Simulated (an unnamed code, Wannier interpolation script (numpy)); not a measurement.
# Strain and the Hall conductivities of TiCo, part 2 of 2

How sensitive is the Hall response of TiCo to the lattice?

unnamed code; PBE, plane waves, spinors with spin–orbit coupling; Wannier interpolation.

So far. Step 5 (Self-consistent run, the unnamed code): The run ends ferromagnetic, in the typed pattern. Step 6 (Overlaps and projections): The run wrote the overlaps, projections and energies for the next step.

## (7) Interpolation on dense meshes

Level of this step: Wannier interpolation of PBE plane-wave DFT on spinors with spin-orbit coupling, norm-conserving fully relativistic potentials; rigid bands, intrinsic parts; majority spin along the axis (Wannier interpolation script (numpy)).

The script again builds its own model from the overlaps and sums it.

berry.in reads:

```
seed = w
model = projections
fermi_energy = 18.14349
temperature = 100
threads = 2
electrons = 13
moments = 0.000 -0.000 -0.020  -0.000 0.000 0.838
meshes = 15 15 15  35 35 35  55 55 55
reduce_mesh = true
outer_window = 10.03 62.53
frozen_window = 10.03 21.14
subspace_iterations = 15
spread_steps = 150
start = atomic
l_leaves_out = 2 5  # p shells of the metals
broadening = 0.1
plane = -0.5 -0.0 -0.5  1 0 0  0 0 1
plane_points = 61
node_window = 0.2
node_mesh = 14
tight_binding_limit = true
bands_file = bands.tsv
path = 0 0 0  0 0.5 0  0.5 0.5 0  0 0 0  0.5 0.5 0.5  0 0.5 0
check_window = 1.5
```

The run is started by

```
> python berry.py berry.in
```

Numbers of over 12 decimals in the logs are rounded to 6 here.

Log:

```text
Wannier interpolation of Berry-phase quantities

 bands 86, functions 36, k-points 125 (5 5 5), neighbours 6
 states in the outer window: 58 to 68; frozen: 19 to 22
 subspace: Omega_I = 24.2315 A^2 after 15 iterations; least singular value of the projections 4.70e-02; spread descent 49 steps; share on the trial orbitals 0.9888
 total spread 39.0520 A^2
   n      centre (A)                     spread (A^2)
   1    0.0000    0.0000    0.0000     1.4665
   2    0.0000    0.0000    0.0000     1.4713
   3    0.0000    0.0000    0.0000     1.8813
   4    0.0000    0.0000    0.0000     1.8927
   5    0.0000    0.0000    0.0000     1.8813
   6    0.0000    0.0000    0.0000     1.8927
[...]
sums are averaged over 16 operations of the point group (8 with time reversal)
 Fermi level of the model for 13 electrons at 100 K: 18.1658 eV (+22 meV from the typed one)

 bands on the path within 1.5 eV of the Fermi level: miss against the run's own, r.m.s. 16.4 meV, largest 109 meV (1040 levels)
 model ready after 16 s

 anomalous Hall conductivity at the Fermi level (S/cm)
   mesh            T = 0: yz          zx          xy    |  T: yz          zx          xy       seconds   points summed
   15   15   15          0.0         0.0        -5.1  |         0.0         0.0        -3.8       4.5      3375
   35   35   35          0.0         0.0       -88.9  |         0.0         0.0      -783.3       6.4      5000
   55   55   55          0.0         0.0     -1232.7  |         0.0         0.0      -108.1      19.7     15750
 mesh 15 15 15: spin Hall z:xy x:yz y:zx      86.6     102.1     223.1; orbital    3668.4    3509.0    3660.7; Nernst   0.000   0.000  -0.158
 mesh 35 35 35: spin Hall z:xy x:yz y:zx      71.1     258.2     257.7; orbital    3523.5    3533.2    3536.9; Nernst   0.000   0.000  -4.224
 mesh 55 55 55: spin Hall z:xy x:yz y:zx      46.8     368.0     375.9; orbital    3546.6    3580.8    3592.8; Nernst   0.000   0.000  -0.333
 without the off-diagonal position elements, mesh 35 35 35, at T:         0.0         0.0      -781.8
 largest part removed by the averaging on the shifted mesh 15 15 15 (noise of model and mesh): ahc 7, shc 146, ohc 314

 at the Fermi level, T = 100 K: states below 12.999, density of states 1.909 /eV a cell
 anomalous Nernst conductivity yz zx xy (A/(m K)):     0.000     0.000    -0.333
 plasma energies xx yy zz (eV):    5.329    5.329    5.334
 spin moment of the model (muB):    0.000    0.000    0.831
 orbital moment about the atoms (muB):   0.0000   0.0000   0.0391
 spin Hall conductivity ((hbar/e) S/cm); rows current, columns field
   x         0.0        0.0        0.0
             0.0        0.0      368.0
             0.0     -375.9        0.0
   y         0.0        0.0     -368.0
             0.0        0.0        0.0
           375.9        0.0        0.0
   z         0.0       46.8        0.0
           -46.8        0.0        0.0
             0.0        0.0        0.0
 orbital (atom-centred) Hall conductivity ((hbar/e) S/cm); rows current, columns field
   x         0.0        0.0        0.0
             0.0        0.0     3580.8
             0.0    -3592.8        0.0
   y         0.0        0.0    -3580.8
             0.0        0.0        0.0
          3592.8        0.0        0.0
   z         0.0     3546.6        0.0
         -3546.6        0.0        0.0
             0.0        0.0        0.0
[...]
curvature map on 61 x 61 points: largest |Omega| x y z (A^2)        4.2        0.0        8.1

 touching points of neighbouring bands within 0.2 eV: 32 found (11 s; the search isn't exhaustive)
    k (fractional)              lower band  E-EF (eV)  Chern number
  -0.4963  -0.4963   0.5000       15      -0.043 line or unresolved
   0.1501   0.3747   0.5000       14       0.166 line or unresolved
   0.3747   0.1501   0.5000       14       0.166 line or unresolved
  -0.1237   0.5000  -0.4950       12      -0.026 line or unresolved
   0.5000  -0.1237  -0.4950       12      -0.026 line or unresolved
   0.4963   0.4963   0.5000       15      -0.043 line or unresolved
   0.0000  -0.1564   0.3493       13      -0.017 line or unresolved
  -0.1564   0.0000   0.3493       13      -0.017 line or unresolved
   0.1564   0.0000  -0.3493       13      -0.017 line or unresolved
   0.0000   0.1564  -0.3493       13      -0.017 line or unresolved
   0.0000   0.3493  -0.1563       13      -0.018 line or unresolved
   0.3493   0.0000  -0.1563       13      -0.018 line or unresolved
  -0.3493   0.0000   0.1563       13      -0.018 line or unresolved
   0.0000  -0.3493   0.1563       13      -0.018 line or unresolved
  -0.5000   0.1026   0.4813       14       0.189       -1
   0.1026  -0.5000   0.4813       14       0.189       -1
  -0.4963   0.4963   0.5000       15      -0.043 line or unresolved
   0.4963  -0.4963   0.5000       15      -0.043 line or unresolved
   0.4769  -0.2173   0.0000       14       0.192 line or unresolved
  -0.2173   0.4769   0.0000       14       0.192 line or unresolved
  -0.3996  -0.1384  -0.5000       14       0.159 line or unresolved
  -0.1384  -0.3996  -0.5000       14       0.159 line or unresolved
  -0.5000  -0.1026  -0.4813       14       0.189       +1
  -0.1026  -0.5000  -0.4813       14       0.189       +1
  -0.3493   0.0000  -0.1563       13      -0.018 line or unresolved
   0.0000  -0.3493  -0.1563       13      -0.018 line or unresolved
   0.0000   0.1564   0.3493       13      -0.017 line or unresolved
   0.1564   0.0000   0.3493       13      -0.017 line or unresolved
   0.0000   0.3493   0.1563       13      -0.018 line or unresolved
   0.3493   0.0000   0.1563       13      -0.018 line or unresolved
   0.0000  -0.1564  -0.3493       13      -0.017 line or unresolved
  -0.1564   0.0000  -0.3493       13      -0.017 line or unresolved

 done after 69 s
```

Wall time 69 s (2 threads of Arm Neoverse V2, shared host); peak memory 0.57 GiB; 1.8 min of CPU time.

Counting electrons on the dense mesh moves the Fermi energy by +22 meV from the typed one; the mesh and smearing of the self-consistent run and the miss of the model all enter. All sums of the script use the moved value.

The model follows the run's bands within 1.5 eV of the Fermi energy to 16 meV r.m.s. and 109 meV at worst, inside the 50 and 400 meV that were set as limits.

On the meshes from coarse to fine the Hall conductivity along the spin axis at 100 K reads -4, -783 and -108 S/cm. The middle value is an outlier, as can happen where a point of the mesh falls on a near-degeneracy at the Fermi energy, so the sum is not shown to be converged.

On the meshes from coarse to fine the spin Hall component z:xy at 100 K reads 87, 71 and 47 (hbar/e) S/cm. The last step changes it by about 52 %, so the sum is not converged.

## (8) The other members

The remaining members follow the same steps, on meshes that follow the cell. Their meshes and the values on the three meshes of the zone sum are listed; a run whose values don't stand shows the reason.

| run | SCF mesh | Wannier mesh | finest sum | net moment (μB) | Hall value where the run is magnetic, else spin Hall, on the three meshes |
| --- | --- | --- | --- | --- | --- |
| axial strain -0.040 | 7×7×7 | 5×5×5 | 55×55×55 | 0.83 | 550, 236, 112 |
| axial strain +0.080 | 7×7×7 | 5×5×4 | 55×55×44 | 0.31 | -180, -333, -477 |
| axial strain +0.040 | 7×7×7 | 5×5×5 | 55×55×55 | 0.81 | -104, -35, -88 |

## (9) Side by side

| run | Hall conductivity along the spin axis (S/cm) | spin Hall conductivity ((hbar/e) S/cm) | miss along the path near the Fermi energy, r.m.s. (eV) | core-minutes |
| --- | --- | --- | --- | --- |
| unstrained | 129 | 37 | 0.0138 | 6.8 |
| volume strain -0.060 | -108 | 47 | 0.0164 | 6.7 |
| axial strain -0.040 | 112 | 136 | 0.0144 | 7.3 |
| axial strain +0.080 | -477 | 220 | 0.00993 | 7.6 |
| axial strain +0.040 | -88 | 52 | 0.0147 | 7.1 |

The runs together. Table of anomalous Hall conductivity by shift of the Fermi energy, zero at the neutral filling:

| shift of the Fermi energy (eV) | unstrained (S/cm) | volume strain -0.060 (S/cm) | axial strain -0.040 (S/cm) | axial strain +0.080 (S/cm) | axial strain +0.040 (S/cm) |
| --- | --- | --- | --- | --- | --- |
| -1.50 | 1060 | -36.1 | 677 | 123 | 762 |
| -1.35 | 33 | 194 | 182 | -143 | -118 |
| -1.20 | -51.8 | 127 | -539 | -51.4 | 236 |
| -1.05 | -154 | -31.3 | -314 | 126 | 105 |
| -0.90 | -139 | -396 | -108 | 55.5 | -84.4 |
| -0.75 | -55.5 | -99.4 | -187 | 80.5 | -183 |
| -0.60 | -46.2 | -71.2 | -82.9 | 23.3 | -87.9 |
| -0.45 | -195 | -226 | -180 | -37.6 | -20.7 |
| -0.30 | -99.3 | -115 | 53 | -142 | -114 |
| -0.15 | -41.7 | -61.2 | 41.5 | -148 | -85.1 |
| 0.00 | 129 | -108 | 112 | -477 | -88.1 |
| 0.15 | 133 | 216 | -3.2 | -83.4 | 42.2 |
| 0.30 | 484 | 551 | 148 | 62.8 | 105 |
| 0.45 | 388 | 704 | -158 | 420 | 1422 |
| 0.60 | 163 | 270 | -368 | 69.6 | 1051 |
| 0.75 | 1657 | 34.4 | 344 | -192 | 145 |
| 0.90 | 253 | -13.6 | 312 | 366 | 133 |
| 1.05 | 911 | 3822 | 191 | 151 | 298 |
| 1.20 | -648 | 335 | 242 | 49.1 | -45.9 |
| 1.35 | 754 | 1099 | 186 | 59.5 | 342 |
| 1.50 | 602 | 98.1 | 2.6 | 54.5 | 134 |

## (10) What came out

| Item | Value |
| --- | --- |
| Hall conductivity along the spin axis, unstrained | 129 S/cm, in doubt |
| Hall conductivity along the spin axis, volume strain -0.060 | -108 S/cm, in doubt |
| Hall conductivity along the spin axis, axial strain -0.040 | 112 S/cm, in doubt |
| Hall conductivity along the spin axis, axial strain +0.080 | -477 S/cm, in doubt |
| Hall conductivity along the spin axis, axial strain +0.040 | -88 S/cm, in doubt |

**Reading.** The Hall conductivity along the spin axis spans -477 to 129, but some of these values are in doubt, so no trend is shown. Atoms moved with the cell and were not relaxed. In doubt for unstrained: the Hall value (not converged in the mesh) and the spin Hall value (not converged in the mesh; on the coarsest mesh the averaging over the point group removed a part that isn't small against it). In doubt for volume strain -0.060: the Hall value (not converged in the mesh) and the spin Hall value (not converged in the mesh; on the coarsest mesh the averaging over the point group removed a part that isn't small against it). In doubt for axial strain -0.040: the Hall value (not converged in the mesh; on the coarsest mesh the averaging over the point group removed a part that isn't small against it) and the spin Hall value (not converged in the mesh; on the coarsest mesh the averaging over the point group removed a part that isn't small against it). In doubt for axial strain +0.080: the Hall value (not converged in the mesh) and the spin Hall value (not converged in the mesh). In doubt for axial strain +0.040: the Hall value (not converged in the mesh) and the spin Hall value (not converged in the mesh; on the coarsest mesh the averaging over the point group removed a part that isn't small against it). The net moments of the self-consistent runs, an atom, are 0.42 μB (unstrained), 0.40 μB (volume strain -0.060), 0.42 μB (axial strain -0.040), 0.15 μB (axial strain +0.080) and 0.41 μB (axial strain +0.040). The last mesh step of the sums reaches 675 S/cm, and differences under that aren't resolved. The key l_leaves_out is set in some of the runs alone, so the orbital Hall values in their logs rest on different operators. The runs did not all end in the same magnetic state: ferromagnetic (unstrained), ferromagnetic (volume strain -0.060), ferromagnetic (axial strain -0.040), weakly magnetic (axial strain +0.080) and ferromagnetic (axial strain +0.040). Axial strain changes the main axis by the stated share at fixed volume. Only the intrinsic part is computed; wherever there are carriers, scattering adds side-jump and skew parts of either sign. The cell comes from a database of computed structures and need not be a phase that has been made.

[Logs and program files are shortened in this print: banners, set-up blocks, solver, clock and traceback lines can be left out without a mark of their own.]

[Logs are printed without paths, hosts, clocks, repeated set-up lines and the standing remarks that a program may print on its own settings, such as how far it seeks lower states.]

[Hosts, paths, dates, database ids (printed as entryN), source tags and the programs' standing remarks are cut or masked in the printed files.]

[Where a cell is said to come from a database of computed structures, the database is the Materials Project.]

[Lattice constants of own cells that a recipe calls measured were typed without a cited source.]
